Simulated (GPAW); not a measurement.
# Monolayer T-HfS2: surface electronic structure, part 2 of 3

Aim: the bands that angle-resolved photoemission would see on monolayer T-HfS2, and the vacuum level. Spin–orbit coupling is left out of the bands unless a step names it.

GPAW 26.7.0; DFT, PBEsol, PAW datasets of GPAW, plane waves, scalar-relativistic.

So far, gap on the k-mesh (eV): step 2 (the crystal that the slab is cut from) 1.13.

### Step 4. Bands by layer

The main run: bands along the zone's path, the DOS and the planar potential.

run.py

```python
import json
import numpy as np
from ase import Atoms
from ase.parallel import paropen
from gpaw import GPAW, PW, FermiDirac, Mixer, MixerDif, setup_paths

setup_paths.insert(0, '.')
atoms = Atoms(['S', 'Hf', 'S'],
              cell=[[3.639664, 0.0, 0.0], [-1.819832, 3.152042, 0.0], [0.0, 0.0, 17.858806]],
              scaled_positions=[[0.333333, 0.666667, 0.580039], [0.0, 0.0, 0.5], [0.666667, 0.333333, 0.419961]],
              pbc=(True, True, True))
params = dict(mode=PW(420),
              xc='PBEsol',
              kpts={'size': (12, 12, 1), 'gamma': True},
              occupations=FermiDirac(0.02),
              nbands=-8,
              maxiter=200,
              txt='gs.txt',
              mixer=Mixer(0.05, 8, 80))
atoms.calc = calc = GPAW(**params)
atoms.get_potential_energy()
ef = calc.get_fermi_level()
nk, ns = len(calc.get_ibz_k_points()), calc.get_number_of_spins()
out = dict(free=atoms.get_potential_energy(force_consistent=True), ef=ef, nel=calc.get_number_of_electrons(), cell=atoms.cell[:], frac=atoms.get_scaled_positions(wrap=False),
           eig=[[calc.get_eigenvalues(k, s) for k in range(nk)] for s in range(ns)], forces=atoms.get_forces(apply_constraint=False))
out['v'] = calc.get_electrostatic_potential().mean(axis=(0, 1))
out['site_potential'] = calc.get_atomic_electrostatic_potentials()
dos = calc.dos(shift_fermi_level=False)
e = ef + np.arange(-30, 12, 0.05)
out['e'], out['dos'] = e - ef, dos.raw_dos(e, width=0.12)
kpts = [[0.333333, 0.333333, 0.0], [0.316667, 0.316667, 0.0], [0.3, 0.3, 0.0], [0.283333, 0.283333, 0.0], ..., [0.35, 0.3, 0.0]]  # list cut here
bands = calc.fixed_density(kpts=kpts, symmetry='off', txt='bands.txt', convergence={'bands': -2})
out['band_e'] = [[bands.get_eigenvalues(k, s) for k in range(len(kpts))] for s in range(ns)]
bands.write('bands.gpw', mode='all')
with paropen('out.json', 'w') as f:
    json.dump(out, f, default=lambda a: a.tolist())
```

Command:

```bash
gpaw-setup -f PBEsol S > setup.log
gpaw-setup -f PBEsol Hf > setup.log
OMP_NUM_THREADS=1 mpirun -n 4 gpaw python run.py > run.log
```

Numbers of over 12 decimals in the logs are rounded to 6 here.

The program printed:

```text
__  _  _
 | _ |_)|_||  |
 |__||  | ||/\| - 26.7.0

units:  Angstrom and eV
cores:  4
OpenMP: True

Versions:

Paths:

Git-hashes:

OMP_NUM_THREADS: 1

Environment variables:
  GPAW_CPUPY:          False
  GPAW_DEBUG:          False
  GPAW_MPI_BACKEND:    cgpaw
  GPAW_MPI_OPTIONS:    None
  GPAW_NO_C_EXTENSION: False
  GPAW_NO_GPU_MPI:     False
  GPAW_TRACE:          False
  GPAW_USE_GPUS:       False

Input parameters:
  mode=PW(ecut=420.0),
  kpts=MonkhorstPack(size=(12, 12, 1), gamma=True),
  maxiter=200,
  mixer=Pulay(name='pulay', nmaxold=8, beta=0.05, weight=80, sigma=0.015, g_ss=None),
  nbands=-8,
  occupations=Occupations(name='fermi-dirac', width=0.02, fixmagmom=False),
  xc=XC(name='PBEsol')

Diagonalizing LCAO Hamiltonian
Converting LCAO to pw mode

        S

       Hf
            S

Atoms  # Å, Bohr magnetons
|   | symbol |         x |        y |         z |    initial magnetic moments |
|---|--------|-----------|----------|-----------|-----------------------------|
| 0 |      S | -0.000002 | 2.101362 | 10.358804 | ( 0.0000,  0.0000,  0.0000) |
| 1 |     Hf |  0.000000 | 0.000000 |  8.929403 | ( 0.0000,  0.0000,  0.0000) |
| 2 |      S |  1.819834 | 1.050680 |  7.500002 | ( 0.0000,  0.0000,  0.0000) |

Unit cell  # Å
| periodic |         x |        y |         z |   lengths |     angles |
|----------|-----------|----------|-----------|-----------|------------|
|      yes |  3.639664 | 0.000000 |  0.000000 |  3.639664 |  90.000000 |
|      yes | -1.819832 | 3.152042 |  0.000000 |  3.639664 |  90.000000 |
|      yes |  0.000000 | 0.000000 | 17.858806 | 17.858806 | 119.999996 |

Number of symmetries: 2
Symmetry operations  # r_c * U_cc + t_c -> r_c
|   | kind |            matrix            |
|---|------|------------------------------|
| 0 |  E   |  1, 0, 0,  0, 1, 0,  0, 0, 1 |
| 1 |  i   | -1, 0, 0,  0,-1, 0,  0, 0,-1 |

BZ-sampling:
  Number of BZ points: 144
  Number of IBZ points: 74

  Monkhorst-Pack size: [12, 12, 1]
  Monkhorst-Pack shift: [0.041667, 0.041667, 0.0]

K-points  # in reciprocal-cell coordinates
|     |                                coordinates |     weight |
|-----|--------------------------------------------|------------|
|   0 | ( -0.00000000,  -0.00000000,   0.00000000) | 0.00694444 |
|   1 | ( -0.00000000,   0.08333333,   0.00000000) | 0.01388889 |
|   2 | ( -0.00000000,   0.16666667,   0.00000000) | 0.01388889 |
|   3 | ( -0.00000000,   0.25000000,   0.00000000) | 0.01388889 |
|   4 | ( -0.00000000,   0.33333333,   0.00000000) | 0.01388889 |
|   5 | ( -0.00000000,   0.41666667,   0.00000000) | 0.01388889 |
|   6 | ( -0.00000000,   0.50000000,   0.00000000) | 0.00694444 |
|   7 | (  0.08333333,  -0.41666667,   0.00000000) | 0.01388889 |
|   8 | (  0.08333333,  -0.33333333,   0.00000000) | 0.01388889 |
|   9 | (  0.08333333,  -0.25000000,   0.00000000) | 0.01388889 |
| ... |                                            |            |
|  73 | (  0.50000000,   0.50000000,   0.00000000) | 0.00694444 |

Plane wave coefficients: 4056
Cutoff: 420.0 eV

Spin-components: 1 (collinear spins)
Bands:           20
Projectors:      16
Spin-degeneracy: 2
Datatype:        complex128

  Storage: CPU
  Wave functions: 92_896_640 bytes (23_224_160 per core)
  Projectors: 106_831_136 bytes (26_707_784 per core)

Parallelization:
  kpt:    4
  domain: 1
  band:   1

Density:
  Valence electrons: 24.0
  Components: 1
  Grid points: [18 18 90]
  Charge: 0.0  # |e|

Potential:
  Grid points: [18 18 90]

species:
  S:
    name:    Sulfur
    Z:       16.0
    valence: 6
    core:    10
    charge:  0.0  # [|e|]
    compensation charges:
      type: gauss
      rc: 0.24  # [Å]
      lmax: 2
    cutoffs:
      filter: 1.77  # [Å]
      core: 1.66  # [Å]
    projectors
    | kind |    occ | energy [eV] | rcut [Å] |
    |------|--------|-------------|----------|
    |   3s |  2.000 |     -17.192 |    0.974 |
    |   3p |  4.000 |      -6.978 |    0.979 |
    |    s |        |      10.020 |    0.974 |
    |    p |        |      20.234 |    0.979 |
    |    d |        |       0.000 |    0.900 |

    Using partial waves for S as LCAO basis

  Hf:
    name:    Hafnium
    Z:       72.0
    valence: 12
    core:    60
    charge:  0.0  # [|e|]
    compensation charges:
      type: gauss
      rc: 0.41  # [Å]
      lmax: 2
    cutoffs:
      filter: 2.36  # [Å]
      core: 4.02  # [Å]
    projectors
    | kind |    occ | energy [eV] | rcut [Å] |
    |------|--------|-------------|----------|
    |   5s |  2.000 |     -66.855 |    1.397 |
    |   6s |  2.000 |      -5.120 |    1.397 |
    |   5p |  6.000 |     -35.615 |    1.307 |
    |   6p |  0.000 |      -1.375 |    1.307 |
    |   5d |  2.000 |      -2.724 |    1.334 |
    |    d |        |      24.487 |    1.334 |

    Using partial waves for Hf as LCAO basis

Reference energy: -431442.773977  # eV

eigensolver:
  PPCG
  Converge bands: occupied
  niter=2

density mixing:
  Pulay-Mixer
  Linear mixing parameters: 0.05
  Old densities: 8
  Fourier metric: weight=80, sigma=0.015

occupation numbers:
  Fermi-Dirac:
    width: 0.0200  # eV

poisson solver:
  ecut: 3360.0  # eV

xc functional:
  name: PBEsol with 2 nearest neighbor stencil

Initialization done in: 1.081 s

convergence criteria:
- Maximum [total energy] change in last 3 cyles: 0.0005 eV / valence electron
- Maximum integral of absolute [dens]ity change: 0.0001 electrons / valence electron
- Maximum integral of absolute [eigenst]ate change: 4e-08 eV^2 / valence electron
maximum number of iterations: 200

SCF iterations
|iter     |     time |      energy | eigst |  dens |
|---------|----------|-------------|-------|-------|
|iter:   1|       0s |  -22.295499 | -0.04 |       |
|iter:   2|       2s |  -22.128286 | -1.57 | -1.03 |
|iter:   3|       5s |  -21.551039 | -1.34 | -1.08 |
|iter:   4|       7s |  -21.517278 | -2.27 | -1.39 |
|iter:   5|       9s |  -21.500180 | -2.13 | -1.48 |
|iter:   6|      11s |  -21.534024 | -2.35 | -1.73 |
|iter:   7|      13s |  -21.502626 | -2.68 | -1.83 |
|iter:   8|      15s |  -21.502256 | -3.80 | -2.63 |
|iter:   9|      17s |  -21.501735c| -4.07 | -2.74 |
|iter:  10|      19s |  -21.501749c| -4.83 | -3.36 |
|iter:  11|      21s |  -21.501738c| -5.48 | -3.47 |
|iter:  12|      23s |  -21.501738c| -6.07 | -4.08c|
|iter:  13|      26s |  -21.501738c| -6.66 | -4.44c|
|iter:  14|      28s |  -21.501738c| -7.01 | -4.57c|
|iter:  15|      30s |  -21.501738c| -7.50c| -5.35c|

Converged in 15 steps
SCF loop duration: 31.265 s (2.084 s/step)
Energy contributions relative to reference atoms: (reference = -431442.773977)

Energy contributions:
  Kinetic:          18.117207
  Coulomb:         -21.037751
  Zero:             -0.337327
  External:          0.000000
  Xc:              -18.243866
  Entropy:          -0.000000
  Spinorbit:         0.000000
  ----------------------------
  Free energy:     -21.501738
  Extrapolated:    -21.501738

dipole moment: (-6.619588, -11.465465, -0.000071)  # |e|*Ang

Fermi level: -2.111
Eigenvalues  # (at kpt = [-0.000, -0.000, 0.000])
| band index |      eig [eV] | occ [0-2] |
|------------|---------------|-----------|
|          0 |       -64.414 |     2.000 |
|        ... |               |           |
|          4 |       -15.478 |     2.000 |
|          5 |       -14.028 |     2.000 |
|          6 |        -6.701 |     2.000 |
|          7 |        -5.322 |     2.000 |
|          8 |        -5.322 |     2.000 |
|          9 |        -3.490 |     2.000 |
|         10 |        -2.644 |     2.000 |
|         11 |        -2.644 |     2.000 |
|         12 |        -0.652 |     0.000 |
|         13 |        -0.652 |     0.000 |
|         14 |         0.155 |     0.000 |
|         15 |         2.725 |     0.000 |
|         16 |         3.142 |     0.000 |
|         17 |         3.142 |     0.000 |
|         18 |         3.307 |     0.000 |
|         19 |         3.905 |     0.000 |

Gap: 1.255 eV
Transition (v -> c):
  (s=0, k=0, n=11, [-0.00, -0.00, 0.00]) -> (s=0, k=73, n=12, [0.50, 0.50, 0.00])
Direct/indirect transitions are different
Direct gap: 1.991 eV
Transition at: (s=0, k=0, n=11, [-0.00, -0.00, 0.00])

Forces  # eV/Ang
|        x |        y |        z |
|----------|----------|----------|
|  0.00001 |  0.00002 | -0.00575 |  # S    0
|  0.00000 |  0.00000 |  0.00000 |  # Hf   1
| -0.00001 | -0.00002 |  0.00575 |  # S    2

Force computation time: 0.128  # s
```

Elapsed: 56 s, on 4 MPI ranks of Arm Neoverse V2, shared host; 3.7 min of CPU time.

This step gave:

```
free energy                                                         : -21.50 eV
Fermi energy                                                        : -2.111 eV
gap on the k-mesh                                                   : 1.255 eV
ionisation potential, upper face                                    : 6.406 eV
upper vacuum level less the lowest empty level (Kohn–Sham affinity) : 5.151 eV
ionisation potential, lower face                                    : 6.406 eV
```

A(k,E), total over k along the path and E. Zero: valence-band maximum.

Ten even steps from '0' (0.01 eV⁻¹) to '9' (4.08 eV⁻¹), each cell a mean:
```
000233455431113333300000000000
000012100000000000000111100000
433322231000000001356665666544
333210002320001344420000000233
333454432123333331000000000133
000012345666666310000000002200
000000000001111123332111231000
000000000000000000001222100000
000000000000100000000000000000
000000011136664211000000000000
000023324674347655442111000000
123310233300000211235666653311
985434332000000021000111135689
113675433333333335666666666411
124212323444444432332333332331
854456665210001245521100012358
233320000233333200033100001332
000000000000000000000233332100
000000000000000000000000000000
000000000000000000000000000000
000000000000000000000000000000
000000000000000000000000000000
```
Columns: k along the path (Å⁻¹) from 0 to 2.72; rows upwards: E (eV) from -7.17 to 5.25.

A(k,E), top over k along the path and E. Zero: valence-band maximum.

Ten even steps from '_' (0.00 eV⁻¹) to '@' (1.32 eV⁻¹), each cell a mean:
```
______..::::--====----......::----::::______________________
____________________________________________________________
....________......________________..::::::....____........::
..::::..________..::..______..::::::..__________________....
......::----::::..__..::----::....______________________....
__________....::------::::::::::..__________________....____
________________________________..::::::..........::________
________________________________________..........__________
________________________..__________________________________
______________......--######==::....________________________
________::----::==**##------****++++++==::......____________
..::----..__::------__________::....::--++********++----....
@@%%++----==----::______________::..______........--==**%%@@
....::++**++----::::::::::::::::::++++++**************==....
..::--::..::--::::------::------::::::::::----------::--::..
##++----==++++++--::__________..--====::....______..::--==##
::------::________..::::::::::..______::::____________::--::
__________________________________________::::::::::::______
____________________________________________________________
____________________________________________________________
____________________________________________________________
____________________________________________________________
```
Columns: k along the path (Å⁻¹) from 0 to 2.72; rows upwards: E (eV) from -7.17 to 5.25.

A(k,E), middle over k along the path and E. Zero: valence-band maximum.

Ten even steps from '0' (0.00 eV⁻¹) to '9' (1.91 eV⁻¹), each cell a mean:
```
000122233210001222200000000000
000122100000000000000122210000
445543321000000001258999999754
443210001110000124421000001234
433444321111111331000000000134
000012235566666310000000002200
000000000001110122221100110000
000000000000000000000111000000
000000000000000000000000000000
000000000001110000000000000000
000001001221112111110000000000
001100010000000000011222221100
432111110000000000000000012234
001232111222222222233333333100
011101112233233221111111110110
322223443200000134310000000123
011110000122222100011000000110
000000000000000000000111111000
000000000000000000000000000000
000000000000000000000000000000
000000000000000000000000000000
000000000000000000000000000000
```
Columns: k along the path (Å⁻¹) from 0 to 2.72; rows upwards: E (eV) from -7.17 to 5.25.

Peaks of A(k,E) at the labelled points: for each region the eleven nearest the zero at most, each over 6 % of that point's highest, and the highest may be left out; weight and spread sum the levels within three half widths or 0.3 eV, so near peaks share levels. Peaks of the spectral function, the first 40 of 55 rows:

```
point  weight on  E (eV)  A (1/eV)  weight near the peak  rms spread of levels (eV)
    K      total   -3.77      3.84                     1                          0
    K      total   -3.47     6.724                     3                      0.141
    K      total   -1.81       8.9                     3                      0.029
    K      total    2.69     3.252                     1                          0
    K      total    3.61      6.42                     2                          0
    K        top   -3.77     1.168                 0.308                          0
    K        top   -3.47     1.913                 0.875                      0.143
    K        top   -1.81     2.856                 0.973                       0.03
    K        top    2.69     0.411                 0.125                          0
    K        top    3.61     1.006                 0.313                          0
    K     middle   -3.75     0.623                 0.562                      0.133
    K     middle   -3.47     1.362                 0.562                      0.133
    K     middle   -1.83     1.936                 0.619                      0.016
    K     middle    2.69     1.769                 0.546                          0
    K     middle    3.61     3.291                 1.026                          0
    Γ      total   -4.05       3.2                     1                          0
    Γ      total   -2.69     6.349                     2                          0
    Γ      total   -0.85     3.304                     1                          0
    Γ      total   -0.01     6.407                     2                          0
    Γ      total    1.99     6.445                     2                          0
    Γ      total    2.79     3.292                     1                          0
    Γ        top   -4.05     0.855                 0.268                          0
    Γ        top   -2.69     1.361                 0.428                          0
    Γ        top   -0.85     0.947                 0.285                          0
    Γ        top   -0.01     2.366                 0.742                          0
    Γ        top    1.99     0.722                 0.219                          0
    Γ        top    2.79     0.931                 0.288                          0
    Γ     middle   -4.05      1.24                 0.389                          0
    Γ     middle   -2.69     2.148                 0.677                          0
    Γ     middle   -0.85      0.69                 0.211                          0
    Γ     middle   -0.01     0.419                 0.125                          0
    Γ     middle    1.99      3.29                  1.03                          0
    Γ     middle    2.79     0.512                 0.144                          0
    M      total   -4.79     3.208                     1                          0
    M      total   -3.03     3.351                     1                          0
    M      total   -2.41     4.243                     2                      0.081
    M      total   -2.29     4.222                     2                      0.081
    M      total   -1.25     4.057                     2                      0.089
    M      total   -1.09     4.036                     2                      0.089
    M      total    1.25     3.211                     1                          0
```

From the valence-band maximum. The planar mean, electrostatic potential by z:

```csv
z (Å),"planar mean, electrostatic potential (eV)"
0.0,6.41
0.5,6.41
1.0,6.41
1.5,6.41
2.0,6.41
2.5,6.41
3.0,6.41
3.5,6.41
4.0,6.40
4.5,6.40
5.0,6.39
5.5,6.34
6.0,6.06
6.5,4.69
7.0,-1.41
7.5,-13.0
8.0,-6.38
8.5,-10.4
9.0,-16.3
9.5,-7.89
10.0,-8.16
10.5,-11.0
11.0,1.23
11.5,5.32
12.0,6.19
12.5,6.36
13.0,6.40
13.5,6.40
14.0,6.41
14.5,6.41
15.0,6.41
15.5,6.41
16.0,6.41
16.5,6.41
17.0,6.41
17.5,6.41
```

The DOS has structure finer than the step of the table below, so its rows give means over 1 eV, whole bins alone (the curve runs from -14.1 to 5.63 eV). Peaks (eV: height): -11.4: 7.93, -3.3: 5.20, -2.4: 6.52, -1.2: 3.84, -0.6: 2.91, 2.2: 2.51, 4.0: 5.37.

Table of DOS by E, zero at the valence-band maximum; means over each step:

| E (eV) | DOS (states/eV/cell) |
| --- | --- |
| -13 | 0.224 |
| -12 | 1.82 |
| -11 | 1.96 |
| -10 | 0 |
| -9 | 0 |
| -8 | 0 |
| -7 | 0 |
| -6 | 0 |
| -5 | 0.294 |
| -4 | 1.74 |
| -3 | 3.18 |
| -2 | 3.51 |
| -1 | 2.75 |
| 0 | 0.524 |
| 1 | 0.268 |
| 2 | 1.71 |
| 3 | 1.56 |
| 4 | 2.47 |
| 5 | 1.43 |

Electrostatic potential energy averaged over the atom's compensation charge by atom:

| atom | electrostatic potential energy averaged over the atom's compensation charge (eV) |
| --- | --- |
| S1 | -189 |
| Hf2 | -96 |
| S3 | -189 |

States with weight above 0.08 nearest the zero at K of the zone, within the window kept, -4.8 to 5.3 eV (levels that the program groups as degenerate share a row):

```csv
E (eV),"weight, total","weight, top","weight, middle"
-3.77,1.00,0.31,0.15
-3.47,2.00,0.57,0.41
-1.82,2.00,0.58,0.57
-1.76,1.00,0.39,0.04
2.68,1.00,0.12,0.55
3.61,2.00,0.31,1.03
```

States with weight above 0.08 nearest the zero at Γ of the zone, within the window kept, -4.8 to 5.3 eV (levels that the program groups as degenerate share a row):

```csv
E (eV),"weight, total","weight, top","weight, middle"
-4.06,1.00,0.27,0.39
-2.68,2.00,0.43,0.68
-0.85,1.00,0.28,0.21
0.00,2.00,0.74,0.12
1.99,2.00,0.22,1.03
2.80,1.00,0.29,0.14
```

States with weight above 0.08 nearest the zero at M of the zone, within the window kept, -4.8 to 5.3 eV (levels that the program groups as degenerate share a row):

| E (eV) | weight, total | weight, top | weight, middle |
| --- | --- | --- | --- |
| -4.78 | 1.00 | 0.27 | 0.24 |
| -3.03 | 1.00 | 0.34 | 0.14 |
| -2.43 | 1.00 | 0.28 | 0.18 |
| -2.27 | 1.00 | 0.28 | 0.29 |
| -1.26 | 1.00 | 0.32 | 0.22 |
| -1.08 | 1.00 | 0.34 | 0.11 |
| 1.25 | 1.00 | 0.24 | 0.28 |
| 4.04 | 1.00 | 0.03 | 0.80 |
| 4.07 | 1.00 | 0.06 | 0.71 |

The largest force component on a free atom is 0.006 eV/Å, so the atoms are at rest for these settings too.

(Part 2 of 3 ends here.)

[Logs are printed without paths, hosts, clocks, repeated set-up lines and the standing remarks that a program may print on its own settings, such as how far it seeks lower states.]

[Hosts, paths, dates, database ids (printed as entryN), source tags and the programs' standing remarks are cut or masked in the printed files.]

[Maps of the electrostatic potential energy from the unnamed code leave out the sawtooth potential of an applied field or a dipole correction, so their vacuum need not be flat; work functions include it.]
